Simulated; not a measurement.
Wanted: a high index with no absorption in the visible (onset over 3.2 eV), as computed with an electronic-structure code, PBE, independent particles, without spin-orbit coupling.

Question: Which candidate fits best?
A. BN (P6_3mc)
B. CdS (P6_3mc)
C. CdI2 (P-3m1)
D. KBr (Fm-3m)
E. NaCl (Fm-3m)

Answer: A. BN: onset 8.48 eV, n(1550 nm) = 2.16, ε∞ 4.65/4.82; KBr: onset 4.44 eV, n(1550 nm) = 1.69, ε∞ 2.82; CdS: onset 1.23 eV, n(1550 nm) = 2.58, ε∞ 6.38/6.44; NaCl: onset 5.15 eV, n(1550 nm) = 1.66, ε∞ 2.76; CdI2: onset 2.67 eV, n(1550 nm) = 2.49, ε∞ 6.09/5.92. Onset means α over 10⁴ cm⁻¹ along the first axis, or the direct gap if that lies higher, at a semilocal gap, which is as a rule too small; an indirect gap lets a real crystal absorb weakly lower down.

Wall times in the study that this comes from, which may hold more runs than are used here (PBE, cutoff 420 eV), on shared hosts:

| run | formula | atoms | k-mesh | dense mesh | hardware | wall time |
| --- | --- | --- | --- | --- | --- | --- |
| SCF and bands | KBr | 2 | 6×6×6 | – | 4 threads of Arm Neoverse V1 | 1.3 s |
| SCF and optical response | KBr | 2 | 6×6×6 | 10×10×10 | 4 threads of Arm Neoverse V1 | 6.4 s |
| SCF and bands | CdS | 4 | 6×6×4 | – | 4 threads of Arm Neoverse N1 | 7.7 s |
| SCF and optical response | CdS | 4 | 6×6×4 | 9×9×4 | 4 threads of Arm Neoverse N1 | 2.1 min |
| SCF and bands | NaCl | 2 | 7×7×7 | – | 4 threads of Arm Neoverse V2 | 0.51 s |
| SCF and optical response | NaCl | 2 | 7×7×7 | 8×8×8 | 4 threads of Arm Neoverse V2 | 2.9 s |
| SCF and bands | BN | 4 | 10×10×5 | – | 4 threads of Arm Neoverse V2 | 1.3 s |
| SCF and optical response | BN | 4 | 10×10×5 | 15×15×8 | 4 threads of Arm Neoverse V2 | 11 s |
| SCF and bands | CdI2 | 3 | 6×6×4 | – | 4 threads of Arm Neoverse V1 | 5.6 s |
| SCF and optical response | CdI2 | 3 | 6×6×4 | 9×9×4 | 4 threads of Arm Neoverse V1 | 88 s |
